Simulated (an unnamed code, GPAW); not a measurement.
HgS (P3_221):

```xyz
6
Lattice="4.1450 0.0000 0.0000 -2.0725 3.5897 0.0000 0.0000 0.0000 9.4960" Properties=species:S:1:pos:R:3 pbc="T T T"
Hg    0.5807    1.0058    0.0000
Hg   -1.4918    2.5838    3.1653
Hg    2.9836    0.0000    6.3307
S     1.0593    1.8347    4.7480
S    -1.0132    1.7550    7.9133
S     2.0265    0.0000    1.5827
```

Q: How large are the leading components of χ(2) far below the gap, by density functional theory with LDA and PBE, without spin-orbit coupling?

A: By program:

```csv
component,"GPAW, LDA, without local fields, mesh 6×6×4 (pm/V)","unnamed code, PBE, with local fields (pm/V)"
xxx,36.5,52.3
xyy,-,52.3
xyz,0.5,-
```

Sizes are given without sign; a dash marks a component that a run didn't give. The space group P3_221 has no centre of inversion. The columns differ in physics, since local fields as a rule lower χ(2), and sums over mesh points converge slowly, so differences of tens of per cent are common.

Measured cost of this study's runs, whether or not they are used above (HgS, 6 atoms), on shared hosts:

| program | run | level | k-mesh | cutoff | hardware | wall time |
| --- | --- | --- | --- | --- | --- | --- |
| unnamed code | SCF and bands | PBE | 6×6×3 | 420 eV | 4 threads of Intel Xeon Platinum 8488C (Sapphire Rapids) | 4.2 s |
| unnamed code | dielectric response | PBE | 6×6×3 | 420 eV | 4 threads of Intel Xeon Platinum 8488C (Sapphire Rapids) | 22 min |

Each time is that of one step. Some steps read the files of earlier runs, which need not all be listed here.

[Logs are printed without paths, hosts, clocks, repeated set-up lines and the standing remarks that a program may print on its own settings, such as how far it seeks lower states.]
